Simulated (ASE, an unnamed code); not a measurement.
# HgO(110) slab with OH (50 atoms): geometry optimisation, part 2 of 3

How does HgO(110) slab with OH (50 atoms) relax, and what do bonds, charges and levels look like afterwards?

unnamed code; Kohn-Sham DFT, PBE+D4, PAW (set soft_2, large core), plane waves.

The cell: 24 Hg, 25 O and 1 H. No spin–orbit coupling is included.

So far. Step 2 (Single point at the start): The r.m.s. force component of 0.81 eV/Å sets the starting point.

## (3) Relaxation

With the cell held, the atoms are moved downhill towards a nearby minimum.

File input.yaml:

```yaml
crystal:
  lattice:
    - [7.0438, 0.0, 0.0]
    - [0.0, 8.6145, 0.0]
    - [0.0, 0.0, 30.483]
  atoms:
    [... the 50 atom lines of step 2 ...]
kpoints:
  mp_grid: { grid: [2, 2, 1] }
hamiltonian:
  xc: pbe
  dispersion: d4
  pseudopotentials: { kind: paw, core: large }
scf:
  occupations: { method: gaussian, width: 0.025 }
output:
  forces: true
relax:
  f_tol: 0.05
  max_steps: 64
  constraints:
    - { sites: [0, 1, 2, 3, 4, 5, 6, 7, 24, 25, 26, 27, 28, 29, 30, 31], fix: xyz }
```

Launch:

```bash
$ dft run input.yaml --threads 4 --pin off --max-ram 8192MiB --backend cpu --events-out ev --progress --plain --runs-dir out
```

Numbers of over 12 decimals in the logs are rounded to 6 here.

Output:

```text
[...]
Crystal: 50 atoms, lattice volume = 1849.672 Å³
Basis set: ecut = 420 eV, 36159 PW (Γ), exchange–correlation on 96×120×432 points (8 copies of the dense FFT grid, shifted against one another)
Bands: 270, of which v1, the nominal top of the filled ones, is band 220 counted from 1 (219 counted from 0)
Symmetry: 1 space group operations
[...]
k-points: 4
[...]
SCF iter   1: F=—  HF=-278418.517102 eV  |F-HF|=—  |Δ(HF+E_count)|=         —  Δρ=9.34e-2  dr2=2.17e2  ethr=3.10e-3  ⟨swp⟩=6.0  Hψ=4576  notcnv=0  defer=40
[...]
SCF iter  14: F=-278365.850810 eV  HF=-278365.850787 eV  |F-HF|=2.27e-5  |Δ(HF+E_count)|=   7.14e-6  Δρ=4.29e-5  dr2=4.55e-5  ethr=1.42e-8  ⟨swp⟩=3.0  Hψ=2823  notcnv=0
SCF 1 converged in 14 iterations: F = -278365.850810 eV  dr2 = 4.55e-5
[...]
relax step   1: F+E_penalty+E_count = -278365.85080981 eV  Δ(F+E_penalty+E_count) = +0.000e0 eV  max|allowed force component| = 3.359e0 eV/Å  Δτ_max = 0.0000 Å  (14 SCF iters, dr2 threshold 6.25e-5 eV, accepted)
[...]
relax step   2: F+E_penalty+E_count = -278367.35298522 eV  Δ(F+E_penalty+E_count) = -1.502e0 eV  max|allowed force component| = 6.847e-1 eV/Å  Δτ_max = 0.1943 Å  (11 SCF iters, dr2 threshold 1.00e-4 eV, accepted)
[...]
relax step   3: F+E_penalty+E_count = -278367.97720216 eV  Δ(F+E_penalty+E_count) = -6.242e-1 eV  max|allowed force component| = 1.774e0 eV/Å  Δτ_max = 0.1947 Å  (12 SCF iters, dr2 threshold 2.93e-5 eV, accepted)
relax step   4: F+E_penalty+E_count = -278368.44641047 eV  Δ(F+E_penalty+E_count) = -4.692e-1 eV  max|allowed force component| = 2.149e0 eV/Å  Δτ_max = 0.1938 Å  (9 SCF iters, dr2 threshold 1.00e-4 eV, accepted)
relax step   5: F+E_penalty+E_count = -278368.77892657 eV  Δ(F+E_penalty+E_count) = -3.325e-1 eV  max|allowed force component| = 1.519e0 eV/Å  Δτ_max = 0.1949 Å  (8 SCF iters, dr2 threshold 1.00e-4 eV, accepted)
relax step   6: F+E_penalty+E_count = -278368.97245687 eV  Δ(F+E_penalty+E_count) = -1.935e-1 eV  max|allowed force component| = 1.509e0 eV/Å  Δτ_max = 0.2000 Å  (12 SCF iters, dr2 threshold 1.00e-4 eV, accepted)
relax step   7: F+E_penalty+E_count = -278369.07952077 eV  Δ(F+E_penalty+E_count) = -1.071e-1 eV  max|allowed force component| = 6.196e-1 eV/Å  Δτ_max = 0.1948 Å  (10 SCF iters, dr2 threshold 1.00e-4 eV, accepted)
relax step   8: F+E_penalty+E_count = -278369.15847520 eV  Δ(F+E_penalty+E_count) = -7.895e-2 eV  max|allowed force component| = 2.618e-1 eV/Å  Δτ_max = 0.1941 Å  (7 SCF iters, dr2 threshold 6.47e-5 eV, accepted)
relax step   9: F+E_penalty+E_count = -278369.21423627 eV  Δ(F+E_penalty+E_count) = -5.576e-2 eV  max|allowed force component| = 2.488e-1 eV/Å  Δτ_max = 0.2000 Å  (7 SCF iters, dr2 threshold 1.16e-5 eV, accepted)
relax step  10: F+E_penalty+E_count = -278369.26143527 eV  Δ(F+E_penalty+E_count) = -4.720e-2 eV  max|allowed force component| = 5.674e-1 eV/Å  Δτ_max = 0.1998 Å  (9 SCF iters, dr2 threshold 1.11e-5 eV, accepted)
relax step  11: F+E_penalty+E_count = -278369.29511852 eV  Δ(F+E_penalty+E_count) = -3.368e-2 eV  max|allowed force component| = 1.356e0 eV/Å  Δτ_max = 0.1966 Å  (6 SCF iters, dr2 threshold 1.00e-4 eV, accepted)
relax step  12: F+E_penalty+E_count = -278369.31610927 eV  Δ(F+E_penalty+E_count) = -2.099e-2 eV  max|allowed force component| = 1.950e0 eV/Å  Δτ_max = 0.1905 Å  (6 SCF iters, dr2 threshold 1.00e-4 eV, accepted)
relax step  13: F+E_penalty+E_count = -278369.41391836 eV  Δ(F+E_penalty+E_count) = -9.781e-2 eV  max|allowed force component| = 1.145e0 eV/Å  Δτ_max = 0.2000 Å  (6 SCF iters, dr2 threshold 1.00e-4 eV, accepted)
relax step  14: F+E_penalty+E_count = -278369.50170480 eV  Δ(F+E_penalty+E_count) = -8.779e-2 eV  max|allowed force component| = 4.035e-1 eV/Å  Δτ_max = 0.1939 Å  (6 SCF iters, dr2 threshold 1.00e-4 eV, accepted)
relax step  15: F+E_penalty+E_count = -278369.57868498 eV  Δ(F+E_penalty+E_count) = -7.698e-2 eV  max|allowed force component| = 5.787e-1 eV/Å  Δτ_max = 0.1948 Å  (8 SCF iters, dr2 threshold 2.02e-5 eV, accepted)
relax step  16: F+E_penalty+E_count = -278369.63807768 eV  Δ(F+E_penalty+E_count) = -5.939e-2 eV  max|allowed force component| = 1.011e0 eV/Å  Δτ_max = 0.1950 Å  (8 SCF iters, dr2 threshold 4.16e-5 eV, accepted)
relax step  17: F+E_penalty+E_count = -278369.70617477 eV  Δ(F+E_penalty+E_count) = -6.810e-2 eV  max|allowed force component| = 8.846e-1 eV/Å  Δτ_max = 0.1972 Å  (6 SCF iters, dr2 threshold 1.00e-4 eV, accepted)
relax step  18: F+E_penalty+E_count = -278369.76559153 eV  Δ(F+E_penalty+E_count) = -5.942e-2 eV  max|allowed force component| = 8.909e-1 eV/Å  Δτ_max = 0.1950 Å  (8 SCF iters, dr2 threshold 1.00e-4 eV, accepted)
relax step  19: F+E_penalty+E_count = -278369.82417464 eV  Δ(F+E_penalty+E_count) = -5.858e-2 eV  max|allowed force component| = 9.870e-1 eV/Å  Δτ_max = 0.2000 Å  (8 SCF iters, dr2 threshold 1.00e-4 eV, accepted)
relax step  20: F+E_penalty+E_count = -278369.85774595 eV  Δ(F+E_penalty+E_count) = -3.357e-2 eV  max|allowed force component| = 1.282e0 eV/Å  Δτ_max = 0.1939 Å  (6 SCF iters, dr2 threshold 1.00e-4 eV, accepted)
relax step  21: F+E_penalty+E_count = -278369.88107754 eV  Δ(F+E_penalty+E_count) = -2.333e-2 eV  max|allowed force component| = 4.289e-1 eV/Å  Δτ_max = 0.2000 Å  (7 SCF iters, dr2 threshold 1.00e-4 eV, accepted)
relax step  22: F+E_penalty+E_count = -278369.91122476 eV  Δ(F+E_penalty+E_count) = -3.015e-2 eV  max|allowed force component| = 1.688e-1 eV/Å  Δτ_max = 0.1271 Å  (7 SCF iters, dr2 threshold 2.06e-5 eV, accepted)
relax step  23: F+E_penalty+E_count = -278369.91785685 eV  Δ(F+E_penalty+E_count) = -6.632e-3 eV  max|allowed force component| = 6.237e-2 eV/Å  Δτ_max = 0.0752 Å  (8 SCF iters, dr2 threshold 3.19e-6 eV, accepted)
relax step  24: F+E_penalty+E_count = -278369.92086863 eV  Δ(F+E_penalty+E_count) = -3.012e-3 eV  max|allowed force component| = 5.653e-2 eV/Å  Δτ_max = 0.1087 Å  (13 SCF iters, accepted)
[...]
relax step  25: F+E_penalty+E_count = -278369.92227044 eV  Δ(F+E_penalty+E_count) = -1.402e-3 eV  max|allowed force component| = 3.532e-2 eV/Å  Δτ_max = 0.0269 Å  (12 SCF iters, accepted)
SCF converged after 12 iterations
Free energy (F): -278369.922270 eV
[...]
Internal energy: -278369.920477 eV  (E = F + TS)
E sigma→0 (E₀):  -278369.921374 eV
Entropy (-TS):   -0.001793 eV (-0.036 meV/atom)
Fermi energy:    0.494989 eV
[...]
--- Forces (eV/Å), atoms counted from 1 ---
  atom   1  Hg     0.40784850     1.16671888    -0.98388988
  atom   2  Hg    -1.18178340     1.09006169    -0.60756239
  atom   3  Hg     0.02524957    -0.14882355    -0.56700465
  atom   4  Hg    -0.19349491     0.18254878     0.09333551
  atom   5  O      0.11861615    -0.52761648     0.04267691
  atom   6  O     -0.33527088     0.14537025     0.13741807
  atom   7  O      0.98573865    -0.70806904     0.85758048
  atom   8  O      0.46440645    -0.29481059     0.50860573
  atom   9  Hg     0.00163351     0.00574487     0.00164955
  atom  10  Hg    -0.00225325     0.00145835    -0.00436171
  atom  11  Hg    -0.00462871    -0.01043830    -0.00086313
  atom  12  Hg    -0.00356471     0.00946946    -0.00300524
  atom  13  O     -0.00089767     0.00304301     0.00229458
  atom  14  O     -0.00327113    -0.00048933    -0.00119455
[...]
atom  49  O      0.00576541    -0.01143900     0.03139105
  atom  50  H     -0.00986885     0.00092953    -0.03531749
  max |Σ_I F_I| component: 6.97e-5 eV/Å
--- Relaxed structure (25 steps of the walk, 25 accepted, 0 SCFs on fresh bases) ---
  F+E_penalty+E_count = -278369.92227044 eV   max|allowed force component| = 3.532e-2 eV/Å
  atoms:
    - { symbol: Hg, position: [0.37717, 0.03421, 0.29763] }
    - { symbol: Hg, position: [0.12804, 0.66391, 0.26678] }
    - { symbol: Hg, position: [0.1241, 0.37745, 0.33715] }
    - { symbol: Hg, position: [0.37217, 0.74162, 0.36826] }
[...]
- { symbol: H, position: [1.173171, 0.482395, 0.719189] }
```

It took 13 min on 4 threads of Arm Neoverse V2, shared host; peak memory 6.5 GiB.

Step by step (22 of 25):

```
step  energy less that of the first step (eV)  largest force component, free atoms (eV/Å)
   1                                   0.0000                          3.3593
   2                                  -1.5022                          0.6847
   3                                  -2.1264                          1.7744
   4                                  -2.5956                          2.1492
   6                                  -3.1216                          1.5091
   7                                  -3.2287                          0.6196
   8                                  -3.3077                          0.2618
   9                                  -3.3634                          0.2488
  10                                  -3.4106                          0.5674
  11                                  -3.4443                          1.3562
  12                                  -3.4653                          1.9503
  14                                  -3.6509                          0.4035
  15                                  -3.7279                          0.5787
  16                                  -3.7873                          1.0108
  17                                  -3.8554                          0.8846
  18                                  -3.9148                          0.8909
  19                                  -3.9734                          0.9870
  20                                  -4.0069                          1.2817
  22                                  -4.0604                          0.1688
  23                                  -4.0670                          0.0624
  24                                  -4.0701                          0.0565
  25                                  -4.0715                          0.0353
```

The atoms that moved most (Å):

```
atom      dx      dy      dz  length
 O49   2.022  -0.859  -0.717   2.310
 H50   1.584  -0.652  -0.521   1.791
 O45  -0.022   0.021   0.996   0.997
Hg19  -0.078  -0.484   0.863   0.993
 O46  -0.830   0.473  -0.062   0.958
 O23   0.202   0.322   0.628   0.734
Hg44   0.436   0.163   0.538   0.712
Hg41  -0.285   0.066   0.626   0.691
```

The relaxation changed the energy by -81.4 meV/atom, and atoms moved by 0.56 Å r.m.s., 2.3 Å at most.

## (4) Local order after relaxation

Normalised to the volume that the atoms fill. Pair distribution functions g(r), in bins of 0.2 Å:

```
r (Å)  total   O-O  O-Hg    O-H  Hg-Hg  Hg-H   H-H
 0.90   0.32  0.00  0.00  16.15   0.00  0.00  0.00
 1.10   0.00  0.00  0.00   0.00   0.00  0.00  0.00
 1.30   0.00  0.00  0.00   0.00   0.00  0.00  0.00
 1.50   0.00  0.00  0.00   0.00   0.00  0.00  0.00
 1.70   0.00  0.00  0.00   0.00   0.00  0.00  0.00
 1.90   0.16  0.00  0.33   0.00   0.00  0.00  0.00
 2.10   3.13  0.00  6.50   0.00   0.00  0.00  0.00
 2.30   0.24  0.00  0.49   0.00   0.00  0.00  0.00
 2.50   0.09  0.00  0.10   0.00   0.00  2.51  0.00
 2.70   0.82  0.00  1.72   0.00   0.00  0.00  0.00
 2.90   1.76  0.43  3.45   0.00   0.00  0.00  0.00
 3.10   0.45  0.37  0.61   0.00   0.26  0.00  0.00
 3.30   1.09  1.89  0.24   0.00   2.08  1.54  0.00
 3.50   2.00  4.29  0.21   0.00   3.56  0.00  0.00
 3.70   1.75  2.54  0.14   0.00   4.48  1.16  0.00
 3.90   0.69  0.72  0.17   2.08   1.69  0.00  0.00
 4.10   1.26  1.83  1.48   0.00   0.41  0.00  0.00
 4.30   0.72  0.53  1.05   0.84   0.28  0.00  0.00
 4.50   0.77  0.85  1.07   0.79   0.13  0.00  0.00
 4.70   0.36  0.06  0.44   1.41   0.42  0.70  0.00
 4.90   0.99  0.10  1.38   0.66   1.23  0.65  0.00
 5.10   1.04  0.14  2.00   0.00   0.21  0.00  0.00
 5.30   0.72  0.57  1.09   0.00   0.23  0.00  0.00
 5.50   0.73  0.69  1.04   0.00   0.13  1.60  0.00
 5.70   0.79  1.25  0.49   0.00   1.02  0.49  0.00
 5.90   0.97  0.67  1.06   0.87   1.15  0.47  0.00
 6.10   1.67  1.71  1.65   0.41   1.89  0.42  0.00
 6.30   1.05  0.91  0.95   0.40   1.49  0.81  0.00
```

[end of part 2 of 3]

[Logs are printed without paths, hosts, clocks, repeated set-up lines and the standing remarks that a program may print on its own settings, such as how far it seeks lower states.]

[Hosts, paths, dates, database ids (printed as entryN), source tags and the programs' standing remarks are cut or masked in the printed files.]
